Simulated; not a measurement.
# MoS2 (model structure): what the settings do to the optical spectrum, part 2 of 2

Settings are changed, step by step, from a base run on MoS2 (model structure). The structure is a model built here, which may or may not match a known phase.

DFT, PBE, plane-wave PAW, default files, scalar-relativistic, independent-particle optical response without local fields.

So far. Step 4 (Coarser mesh, 6×6×1): The static polarisability stays at 7.34 Å, the least direct gap stays at 1.67 eV, the onset stays at 1.67 eV and the strongest peak stays at 2.85 eV, in 32 % of the base run's time. Step 5 (Uniaxial strain, x -2.0 %): The static polarisability goes from 7.34 to 7.15 Å, the least direct gap goes from 1.67 to 1.77 eV, the onset goes from 1.67 to 1.77 eV and the strongest peak goes from 2.85 to 2.80 eV, at 1.9 times the base run's time.

### 7. Spin-orbit coupling (continued)

Level of this step: DFT, PBE, plane-wave PAW, default files, with spin-orbit coupling, independent-particle optical response without local fields.

The absorbance of the free sheet has structure finer than the step of the table below, so its rows give means over 0.5 eV, whole bins alone (the curve runs from 0 to 15 eV). Peaks (eV: height): base run 2.85: 29.4, 4.35: 18.8, 6.25: 16.3, 7.70: 9.85, 10.75: 18.6, 12.15: 14.5; spin-orbit coupling 2.85: 27.3, 4.35: 18.6, 6.25: 16.2, 7.40: 9.60, 10.80: 18.2, 12.15: 14.4.

The runs together. Table of absorbance of the free sheet by photon energy; means over each step:

| photon energy (eV) | base run (%) | spin-orbit coupling (%) |
| --- | --- | --- |
| 1.0 | 0 | 0 |
| 1.5 | 0.741 | 0.845 |
| 2.0 | 4.58 | 4.50 |
| 2.5 | 13.1 | 13.5 |
| 3.0 | 19.8 | 19.7 |
| 3.5 | 14.9 | 14.7 |
| 4.0 | 15.0 | 15.0 |
| 4.5 | 16.7 | 16.7 |
| 5.0 | 15.5 | 15.4 |
| 5.5 | 12.6 | 12.7 |
| 6.0 | 14.8 | 14.7 |
| 6.5 | 11.2 | 11.3 |
| 7.0 | 8.79 | 8.76 |
| 7.5 | 9.04 | 8.99 |
| 8.0 | 4.73 | 4.86 |
| 8.5 | 4.38 | 4.46 |
| 9.0 | 8.16 | 8.12 |
| 9.5 | 9.25 | 9.27 |
| 10.0 | 11.7 | 11.6 |
| 10.5 | 17.1 | 17.1 |
| 11.0 | 16.1 | 16.1 |
| 11.5 | 12.4 | 12.4 |
| 12.0 | 12.9 | 12.9 |
| 12.5 | 10.9 | 11.0 |
| 13.0 | 10.2 | 10.2 |
| 13.5 | 9.71 | 9.73 |
| 14.0 | 8.97 | 8.96 |
| 14.5 | 7.80 | 7.82 |

The static polarisability stays at 7.34 Å, the least direct gap goes from 1.67 to 1.60 eV, the onset goes from 1.67 to 1.60 eV and the strongest peak goes from 2.85 to 2.87 eV, at 5.8 times the base run's time.

### 8. Scissors of 1.5 eV

The gap is opened by hand; the transitions move up and the static response falls.

This step: DFT, PBE, plane-wave PAW, default files, scalar-relativistic, independent-particle optical response without local fields.

input.yaml

```yaml
crystal:
  lattice:
    - [3.1848245379, 2.9e-09, 0.0]
    - [-1.5924122715, 2.758138955, 0.0]
    - [0.0, 0.0, 18.13]
  atoms:
    - { symbol: Mo, position: [0.6666666667, 0.3333333333, 0.5] }
    - { symbol: S, position: [0.0, 0.0, 0.5861963041] }
    - { symbol: S, position: [0.0, 0.0, 0.4138036959] }
kpoints:
  mp_grid: { grid: [10, 10, 1] }
scf:
  occupations: { method: fixed }
hamiltonian:
  xc: pbe
  pseudopotentials: { kind: paw }
output:
  optics:
    e_range: [0, 15]
    de: 0.05
    sigma: 0.1
    scissors: 1.5
    nscf_kmesh: { grid: [18, 18, 1] }
    bands: { spectra_wanted_up_to: 15 }
```

The run is started by

```console
dft run input.yaml --threads 4 --pin off --max-ram 8192MiB --backend cpu --events-out ev --progress --plain --runs-dir out
```

Numbers of over 12 decimals in the logs are rounded to 6 here.

Output:

```text
[...]
Crystal: 3 atoms, lattice volume = 159.257 Å³
Basis set: ecut = 420 eV, 3121 PW (Γ)
Bands: 17, of which v1, the nominal top of the filled ones, is band 13 counted from 1 (12 counted from 0)
[...]
k-points: 14 of 100 (time reversal used)
[...]
SCF 1 converged in 9 iterations: F = -6762.816222 eV  dr2 = 3.49e-12
[...]
SCF converged after 9 iterations
Free energy (F): -6762.816222 eV
[...]
Fermi energy:    -0.497308 eV
[...]
(head of the table of spectra)
# eps_inf(xx yy zz) = 4.599821 4.599821 3.032350
# eps_inf_bands = all
# eps_inf_summed_bands(xx yy zz) = 4.577145 4.577145 3.011657
# eps_inf_completed(xx yy zz) = 4.599821 4.599821 3.032350
# k_sum = mesh_cells
# eps2_relative_error = 0.0008
# eps_inf_relative_error = 0.0038
# f_sum_n_eff(xx yy zz) = 19.478450 19.478450 19.700419 of n_electrons = 26.000000
# f_sum_n_eff_momentum_only(xx yy zz) = 21.049634 21.049634 21.248645
# n_bands = 43
# n_bands_set_by = photon_energy
# valid_up_to_ev = 19.580443
# evaluated_top_ev = 85.950000
# all_electron_strengths = true
# band_completion = completed
# lanczos_steps = 8
# wanted_up_to_ev = 15.000000
# change_inside_cells = 0.0004 (estimated)
```

Wall time 16 s (4 threads of AMD EPYC 7R43, shared host); peak memory 0.99 GiB; 60 s of CPU time.

Numbers from this step:

```
static polarisability along x                         : 5.194 Å
onset (0.5 % absorbance, or the direct gap if higher) : 3.175 eV
strongest absorbance peak                             : 4.348 eV
peak absorbance                                       : 37.48 %
least direct gap on the mesh                          : 3.175 eV
bands summed                                          : 43
spectra valid up to                                   : 19.58 eV
program's estimate of the k-sum error in Im epsilon   : 0.08 %
electrons in the f-sum                                : 19.48
```

The absorbance of the free sheet has structure finer than the step of the table below, so its rows give means over 0.5 eV, whole bins alone (the curve runs from 0 to 15 eV). Peaks (eV: height): base run 2.85: 29.4, 4.35: 18.8, 6.25: 16.3, 7.70: 9.85, 10.75: 18.6, 12.15: 14.5; scissors of 1.5 eV 4.35: 37.5, 5.85: 23.6, 7.75: 19.3, 12.25: 20.6.

The runs together. The absorbance of the free sheet by photon energy; means over each step:

| photon energy (eV) | base run (%) | scissors of 1.5 eV (%) |
| --- | --- | --- |
| 1.0 | 0 | 0 |
| 1.5 | 0.741 | 0 |
| 2.0 | 4.58 | 0 |
| 2.5 | 13.1 | 0 |
| 3.0 | 19.8 | 1.36 |
| 3.5 | 14.9 | 7.70 |
| 4.0 | 15.0 | 18.3 |
| 4.5 | 16.7 | 26.2 |
| 5.0 | 15.5 | 19.8 |
| 5.5 | 12.6 | 19.4 |
| 6.0 | 14.8 | 21.0 |
| 6.5 | 11.2 | 19.1 |
| 7.0 | 8.79 | 15.4 |
| 7.5 | 9.04 | 17.7 |
| 8.0 | 4.73 | 13.3 |
| 8.5 | 4.38 | 10.5 |
| 9.0 | 8.16 | 10.6 |
| 9.5 | 9.25 | 5.56 |
| 10.0 | 11.7 | 5.11 |
| 10.5 | 17.1 | 9.38 |
| 11.0 | 16.1 | 10.5 |
| 11.5 | 12.4 | 13.2 |
| 12.0 | 12.9 | 19.0 |
| 12.5 | 10.9 | 17.8 |
| 13.0 | 10.2 | 13.7 |
| 13.5 | 9.71 | 14.2 |
| 14.0 | 8.97 | 12.1 |
| 14.5 | 7.80 | 11.2 |

The static polarisability goes from 7.34 to 5.19 Å, the least direct gap goes from 1.67 to 3.17 eV, the onset goes from 1.67 to 3.17 eV and the strongest peak goes from 2.85 to 4.35 eV, at about the same cost.

### 9. The ladder

Missteps, static runs and runs along another axis are left out of this table.

Times are for 4 threads of AMD EPYC 7R43, shared host. Results by setting:

| no. | run | onset (0.5 % absorbance, or the direct gap if higher) (eV) | static polarisability along x (Å) | strongest absorbance peak (eV) | time | memory (GiB) |
| --- | --- | --- | --- | --- | --- | --- |
| 1 | spectrum | 1.675 | 7.335 | 2.850 | 18 s | 0.99 |
| 2 | coarser mesh, 6×6×1 | 1.675 | 7.336 | 2.850 | 5.9 s | 0.76 |
| 3 | uniaxial strain, x -2.0 % | 1.771 | 7.152 | 2.799 | 35 s | 1.3 |
| 4 | spin-orbit coupling | 1.596 | 7.343 | 2.867 | 1.8 min | 2.0 |
| 5 | scissors of 1.5 eV | 3.175 | 5.194 | 4.348 | 16 s | 0.99 |

### 10. Summary of results

| Item | Value |
| --- | --- |
| static polarisability along x | 7.34 Å |
| onset (0.5 % absorbance, or the direct gap if higher) | 1.67 eV |
| strongest absorbance peak | 2.85 eV |
| peak absorbance | 29.4 % |

**Reading.** The static polarisability, missteps apart, moves most in “scissors of 1.5 eV” (-29 %) and “uniaxial strain, x -2.0 %” (-3 %). It changes by under 1 % in “spin-orbit coupling” and “coarser mesh, 6×6×1”. Lines 0.1 eV wide carry a tail of absorption under the direct gap, past the threshold already at 1.58 eV. Across the runs of step 9 the onset (0.5 % absorbance, or the direct gap if higher) runs from 1.60 eV (spin-orbit coupling) to 3.17 eV (scissors of 1.5 eV), while the wall time spans a factor of 18. Excitons and phonon-assisted transitions are missing, and so are local fields; PBE gaps are as a rule too small, which pulls the onset down and the polarisability up. In the base run ε includes the program's bounded estimate of what the bands above those summed add. In the base run the cell is 18.1 Å high, and the in-plane polarisability is (ε − 1) times that height over 4π; a run in another cell uses its own height.

[Logs are printed without paths, hosts, clocks, repeated set-up lines and the standing remarks that a program may print on its own settings, such as how far it seeks lower states.]

[Hosts, paths, dates, database ids (printed as entryN), source tags and the programs' standing remarks are cut or masked in the printed files.]
